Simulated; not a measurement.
## MnH2O2 (Pyrochroite): which magnetic order is lowest

A self-consistent run ends on one state, which hangs on the start. Several orders of MnH2O2 (Pyrochroite) are therefore started and their energies compared.

Program: an electronic-structure code. Level of theory: LDA with U = 5.2 eV on Mn d; plane-wave spin-polarised DFT, collinear, default PAW files, self-consistent single point. Results are calculated unless marked as measured.

This is a report of a sequence of runs, with most program output left out.

### 1. Set-up

Symmetry: P-3m1, No. 164, trigonal system. The conventional cell has a = 3.250 Å, b = 3.250 Å, c = 4.480 Å, α = 90.00°, β = 90.00°, γ = 120.00°. Nearest to Mn lie 6 O at 2.13 Å. Nearest to H lie 1 O at 0.99 Å. Nearest to O lie 1 H at 0.99 Å and 3 Mn at 2.13 Å. Farther neighbours and most contacts between anions are not listed.

### 2. Run 1 (ferro +)

The density is converged from the given moments; the state reached depends on that start.

All moments start parallel, the simplest order.

File input.yaml:

```yaml
crystal:
  lattice:
    - [3.25, 0.0, 0.0]
    - [-1.625, 2.8145825623, 0.0]
    - [0.0, 0.0, 4.48]
  atoms:
    - { symbol: Mn, position: [0.0, 0.0, 0.0], spin: 4.5 }
    - { symbol: H, position: [0.3333333333, 0.6666666667, 0.446] }
    - { symbol: H, position: [0.6666666667, 0.3333333333, 0.554] }
    - { symbol: O, position: [0.3333333333, 0.6666666667, 0.226] }
    - { symbol: O, position: [0.6666666667, 0.3333333333, 0.774] }
magnetization:
  spin_polarized: true
kpoints:
  mp_grid: { grid: [12, 12, 8] }
hamiltonian:
  xc: lda
  hubbard:
    sites: [{ species: Mn, l: d, u_eff: 5.2 }]
    projectors: ortho-atomic
scf:
  occupations: { method: fermi_dirac, width: 0.02 }
checkpoint:
  write: ground.run
  compress: false
  write_wavefunctions: false
  write_every: 100000
```

Command:

```
$ dft run input.yaml --threads 4 --pin off --max-ram 8192MiB --backend cpu --events-out ev --progress --plain --runs-dir out
```

The job ended after 2.4 s (4 threads of Intel Xeon 6975P-C (Granite Rapids), shared host; peak memory 0.55 GiB).

Site moment by atom:

| atom | site moment (μB) |
| --- | --- |
| Mn1 | 4.19 |
| H2 | 0.00 |
| H3 | 0.00 |
| O4 | 0.03 |
| O5 | 0.03 |

The run ends ferromagnetic, with moments up to 4.19 μB.

### 3. Run 2 (antiferro q=(0,1/2,0) +−)

Wavevectors q are in fractions of the reciprocal vectors of the first cell as typed.

Opposed moments come next; the k mesh has the same density, so that energies compare.

To compare like with like, the orbital state of the lowest run so far is carried over.

The cell is doubled to 10 atoms to hold this order.

File input.yaml:

```yaml
crystal:
  lattice:
    - [3.25, 0.0, 0.0]
    - [-3.25, 5.6291651246, 0.0]
    - [0.0, 0.0, 4.48]
  atoms:
    - { symbol: Mn, position: [0.0, 0.0, 0.0], spin: 4.5 }
    - { symbol: Mn, position: [0.0, 0.5, 0.0], spin: -4.5 }
    - { symbol: H, position: [0.3333333333, 0.3333333334, 0.446] }
    - { symbol: H, position: [0.3333333333, 0.8333333333, 0.446] }
    - { symbol: H, position: [0.6666666667, 0.1666666666, 0.554] }
    - { symbol: H, position: [0.6666666667, 0.6666666666, 0.554] }
    - { symbol: O, position: [0.3333333333, 0.3333333334, 0.226] }
    - { symbol: O, position: [0.3333333333, 0.8333333333, 0.226] }
    - { symbol: O, position: [0.6666666667, 0.1666666666, 0.774] }
    - { symbol: O, position: [0.6666666667, 0.6666666666, 0.774] }
magnetization:
  spin_polarized: true
kpoints:
  mp_grid: { grid: [12, 6, 8] }
hamiltonian:
  xc: lda
  hubbard:
    occupation_matrices:
      a0_more:
        matrix:
          - [0.9955, 0.0, 0.0, 0.0, 0.0]
          - [0.0, 0.9963, 0.0, 0.0, -0.0023]
          - [0.0, 0.0, 0.9963, -0.0023, 0.0]
          - [0.0, 0.0, -0.0023, 0.995, 0.0]
          - [0.0, -0.0023, 0.0, 0.0, 0.995]
      a0_less:
        matrix:
          - [0.0146, 0.0, 0.0, 0.0, 0.0]
          - [0.0, 0.0717, 0.0, 0.0, 0.0378]
          - [0.0, 0.0, 0.0717, 0.0378, 0.0]
          - [0.0, 0.0, 0.0378, 0.0579, 0.0]
          - [0.0, 0.0378, 0.0, 0.0, 0.0579]
    sites:
      - { site: 0, l: d, u_eff: 5.2, starting_ns: [{ spin: up, occupation_matrix: a0_more }, { spin: down, occupation_matrix: a0_less }] }
      - { site: 1, l: d, u_eff: 5.2, starting_ns: [{ spin: up, occupation_matrix: a0_less }, { spin: down, occupation_matrix: a0_more }] }
    projectors: ortho-atomic
scf:
  occupations: { method: fermi_dirac, width: 0.02 }
  lower_state_search: "off"
checkpoint:
  write: ground.run
  compress: false
  write_wavefunctions: false
  write_every: 100000
```

Wall time 9.8 s (4 threads); peak memory 1.3 GiB.

Site moment by atom:

| atom | site moment (μB) |
| --- | --- |
| Mn1 | 4.19 |
| Mn2 | -4.19 |
| H3 | 0.00 |
| H4 | 0.00 |
| H5 | 0.00 |
| H6 | 0.00 |
| O7 | -0.01 |
| O8 | 0.01 |
| O9 | 0.01 |
| O10 | -0.01 |

The run ends antiferromagnetic, with moments up to 4.19 μB, 0.645 meV an atom below the first run in free energy.

### 4. Start 3: antiferro q=(0,0,1/2) +−

A self-consistent run from these starting moments shows which magnetic state they lead to.

To compare like with like, the orbital state of the lowest run so far is carried over.

The cell is doubled to 10 atoms to hold this order.

This run holds the same structure in another cell (b 6.500 → 3.250 Å, c 4.480 → 8.960 Å).

File input.yaml:

```yaml
crystal:
  lattice:
    - [3.25, 0.0, 0.0]
    - [-1.625, 2.8145825623, 0.0]
    - [0.0, 0.0, 8.96]
  atoms:
    - { symbol: Mn, position: [0.0, 0.0, 0.0], spin: 4.5 }
    - { symbol: Mn, position: [0.0, 0.0, 0.5], spin: -4.5 }
    - { symbol: H, position: [0.3333333333, 0.6666666667, 0.223] }
    - { symbol: H, position: [0.3333333333, 0.6666666667, 0.723] }
    - { symbol: H, position: [0.6666666667, 0.3333333333, 0.277] }
    - { symbol: H, position: [0.6666666667, 0.3333333333, 0.777] }
    - { symbol: O, position: [0.3333333333, 0.6666666667, 0.113] }
    - { symbol: O, position: [0.3333333333, 0.6666666667, 0.613] }
    - { symbol: O, position: [0.6666666667, 0.3333333333, 0.387] }
    - { symbol: O, position: [0.6666666667, 0.3333333333, 0.887] }
magnetization:
  spin_polarized: true
kpoints:
  mp_grid: { grid: [12, 12, 4] }
hamiltonian:
  xc: lda
  hubbard:
    occupation_matrices:
      a0_more:
        matrix:
          - [0.9952, 0.0, 0.0003, 0.0, 0.0]
          - [0.0, 0.9954, 0.0, 0.0, -0.0021]
          - [0.0003, 0.0, 0.9961, -0.0021, 0.0]
          - [0.0, 0.0, -0.0021, 0.9949, 0.0]
          - [0.0, -0.0021, 0.0, 0.0, 0.9949]
      a0_less:
        matrix:
          - [0.0154, 0.0, -0.0007, -0.0002, 0.0]
          - [0.0, 0.0742, 0.0, 0.0, 0.0375]
          - [-0.0007, 0.0, 0.0718, 0.0376, 0.0]
          - [-0.0002, 0.0, 0.0376, 0.0581, 0.0]
          - [0.0, 0.0375, 0.0, 0.0, 0.0581]
    sites:
      - { site: 0, l: d, u_eff: 5.2, starting_ns: [{ spin: up, occupation_matrix: a0_more }, { spin: down, occupation_matrix: a0_less }] }
      - { site: 1, l: d, u_eff: 5.2, starting_ns: [{ spin: up, occupation_matrix: a0_less }, { spin: down, occupation_matrix: a0_more }] }
    projectors: ortho-atomic
scf:
  occupations: { method: fermi_dirac, width: 0.02 }
  lower_state_search: "off"
checkpoint:
  write: ground.run
  compress: false
  write_wavefunctions: false
  write_every: 100000
```

Run time: 5.2 s. Hardware: 4 threads; peak memory 1.1 GiB; 19 s of CPU time.

Site moment by atom:

| atom | site moment (μB) |
| --- | --- |
| Mn1 | 4.19 |
| Mn2 | -4.19 |
| H3 | 0.00 |
| H4 | 0.00 |
| H5 | 0.00 |
| H6 | 0.00 |
| O7 | 0.03 |
| O8 | -0.03 |
| O9 | -0.03 |
| O10 | 0.03 |

The run ends antiferromagnetic, with moments up to 4.19 μB, 0.239 meV an atom below the first run in free energy.

### 5. Order 4, typed as antiferro q=(0,1/2,1/2) +−

To compare like with like, the orbital state of the lowest run so far is carried over.

This order needs a doubled cell of 10 atoms.

This run holds the same structure in another cell (b 3.250 → 6.500 Å, c 8.960 → 5.535 Å, α 90.0 → 54.0°, β 90.0 → 107.1°).

input.yaml, the sections that differ from step 4:

```yaml
crystal:
  lattice:
    - [3.25, 0.0, 0.0]
    - [-3.25, 5.6291651246, 0.0]
    - [-1.625, 2.8145825623, 4.48]
  atoms:
    - { symbol: Mn, position: [0.0, 0.0, 0.0], spin: 4.5 }
    - { symbol: Mn, position: [0.0, 0.5, 0.0], spin: -4.5 }
    - { symbol: H, position: [0.3333333333, 0.1103333333, 0.446] }
    - { symbol: H, position: [0.3333333333, 0.6103333333, 0.446] }
    - { symbol: H, position: [0.6666666667, 0.8896666666, 0.554] }
    - { symbol: H, position: [0.6666666667, 0.3896666666, 0.554] }
    - { symbol: O, position: [0.3333333333, 0.2203333334, 0.226] }
    - { symbol: O, position: [0.3333333333, 0.7203333333, 0.226] }
    - { symbol: O, position: [0.6666666667, 0.7796666666, 0.774] }
    - { symbol: O, position: [0.6666666667, 0.2796666666, 0.774] }
kpoints:
  mp_grid: { grid: [12, 6, 12] }
# magnetization, hamiltonian, scf, checkpoint: as in step 4
```

Elapsed: 13 s, on 4 threads; peak memory 1.6 GiB; 51 s of CPU time.

The run ends antiferromagnetic, with moments up to 4.19 μB, 0.550 meV an atom below the first run in free energy.

### 6. Order 5, typed as ferro +

An open shell under U can end in several orbital states, so this order is run again from the occupation matrices of the lowest run so far.

File input.yaml:

```yaml
crystal:
  lattice:
    - [3.25, 0.0, 0.0]
    - [-1.625, 2.8145825623, 0.0]
    - [0.0, 0.0, 4.48]
  atoms:
    - { symbol: Mn, position: [0.0, 0.0, 0.0], spin: 4.5 }
    - { symbol: H, position: [0.3333333333, 0.6666666667, 0.446] }
    - { symbol: H, position: [0.6666666667, 0.3333333333, 0.554] }
    - { symbol: O, position: [0.3333333333, 0.6666666667, 0.226] }
    - { symbol: O, position: [0.6666666667, 0.3333333333, 0.774] }
magnetization:
  spin_polarized: true
kpoints:
  mp_grid: { grid: [12, 12, 8] }
hamiltonian:
  xc: lda
  hubbard:
    occupation_matrices:
      a0_more:
        matrix:
          - [0.9952, 0.0, 0.0003, 0.0, 0.0]
          - [0.0, 0.9954, 0.0, 0.0, -0.0021]
          - [0.0003, 0.0, 0.9961, -0.0021, 0.0]
          - [0.0, 0.0, -0.0021, 0.9949, 0.0]
          - [0.0, -0.0021, 0.0, 0.0, 0.9949]
      a0_less:
        matrix:
          - [0.0154, 0.0, -0.0007, -0.0002, 0.0]
          - [0.0, 0.0742, 0.0, 0.0, 0.0375]
          - [-0.0007, 0.0, 0.0718, 0.0376, 0.0]
          - [-0.0002, 0.0, 0.0376, 0.0581, 0.0]
          - [0.0, 0.0375, 0.0, 0.0, 0.0581]
    sites:
      - { site: 0, l: d, u_eff: 5.2, starting_ns: [{ spin: up, occupation_matrix: a0_more }, { spin: down, occupation_matrix: a0_less }] }
    projectors: ortho-atomic
scf:
  occupations: { method: fermi_dirac, width: 0.02 }
  lower_state_search: "off"
checkpoint:
  write: ground.run
  compress: false
  write_wavefunctions: false
  write_every: 100000
```

It took 5.5 s on 4 threads; peak memory 0.78 GiB; 20 s of CPU time.

The run ends ferromagnetic, with moments up to 4.19 μB.

It ends on the same state as the earlier run of this order.

### 7. The states side by side

Lowest of the starts tried; no proof of the ground state. Ranking, by row:

| typed order | final state | order kept | energy over the lowest (meV an atom) | energy (meV a magnetic atom) | largest moment (μB) | net moment (μB a cell) | atoms |
| --- | --- | --- | --- | --- | --- | --- | --- |
| antiferro q=(0,1/2,0) +- | antiferromagnetic | yes | 0 | 0 | 4.186 | 0 | 10 |
| antiferro q=(0,1/2,1/2) +- | antiferromagnetic | yes | 0.095 | 0.475 | 4.186 | 0 | 10 |
| antiferro q=(0,0,1/2) +- | antiferromagnetic | yes | 0.406 | 2.032 | 4.193 | 0 | 10 |
| ferro + | ferromagnetic | yes | 0.645 | 3.226 | 4.193 | 5 | 5 |

### 8. Against a Heisenberg model

Couplings from a run on the lowest state (constrained moments), the nearest shells, then any above a tenth of the largest J:

| pair | distance (Å) | mean J (meV) | range within the shell (meV) |
| --- | --- | --- | --- |
| Mn–Mn | 3.25 | -0.414 | 0.025 |
| Mn–Mn | 4.48 | 0.0095 | 0 |
| Mn–Mn | 5.53 | 3.7e-4 | 0 |
| Mn–Mn | 5.63 | 0.0149 | 0 |
| Mn–Mn | 6.50 | -0.128 | 0 |
| Mn–Mn | 7.19 | -0.0476 | 0.089 |
| Mn–Mn | 7.89 | -0.00110 | 0 |
| Mn–Mn | 8.60 | 2.3e-4 | 0 |

With E = −Σ J e·e over ordered pairs, summed pair by pair out to 11.26 Å, the orders cost (meV a magnetic atom):

| typed order | self-consistent | from the couplings |
| --- | --- | --- |
| antiferro q=(0,1/2,0) +- | 0.0 | 0.0 |
| antiferro q=(0,1/2,1/2) +- | 0.5 | 0.4 |
| antiferro q=(0,0,1/2) +- | 2.0 | 2.9 |
| ferro + | 3.2 | 4.1 |

### 9. Summary of results

```
lowest state found                : antiferromagnetic (typed antiferro q=(0,1/2,0) +−)
largest site moment in that state : 4.19 μB
net moment a cell in that state   : 0 μB
next state                        : antiferromagnetic, 0.475 meV a magnetic atom higher
```

Of the runs that finished, the antiferromagnetic state from the start «antiferro q=(0,1/2,0) +−» lies lowest, with moments up to 4.19 μB, 0.48 meV a magnetic atom below the next, another antiferromagnetic state. The two lowest states lie so close that the mesh, the functional or spin–orbit coupling could swap them. The moments on Mn change by no more than 1 % between the orders, so they keep their size. A coupling run on the lowest state with moments reads a negative rotation (-3.8 meV a cell at q = (0.33, -0.33, -0.50) of its cell, a point of a coarse mesh), so another order, collinear or not, may lie lower; for orders in the ranking the self-consistent energies outweigh this reading. The couplings rank the orders as the self-consistent runs do; the largest miss is 0.897 meV, on an order at 2.03 meV.

Caveats: The k meshes of the cells are not all equivalent, which blurs small differences. Only 4 distinct end states were reached, which is no proof of the ground state: further patterns and wavevectors are not in the ranking. The cell is a database entry; whether it is the phase that this substance takes at low temperature was not checked, so the results belong to this structure alone. The program's own search for lower states was off in the run that this rests on.

[Logs and program files are shortened in this print: banners, set-up blocks, solver, clock and traceback lines can be left out without a mark of their own.]

[Logs are printed without paths, hosts, clocks, repeated set-up lines and the standing remarks that a program may print on its own settings, such as how far it seeks lower states.]

[Hosts, paths, dates, database ids (printed as entryN), source tags and the programs' standing remarks are cut or masked in the printed files.]

[Where a cell is said to come from a database of computed structures, the database is the Materials Project.]
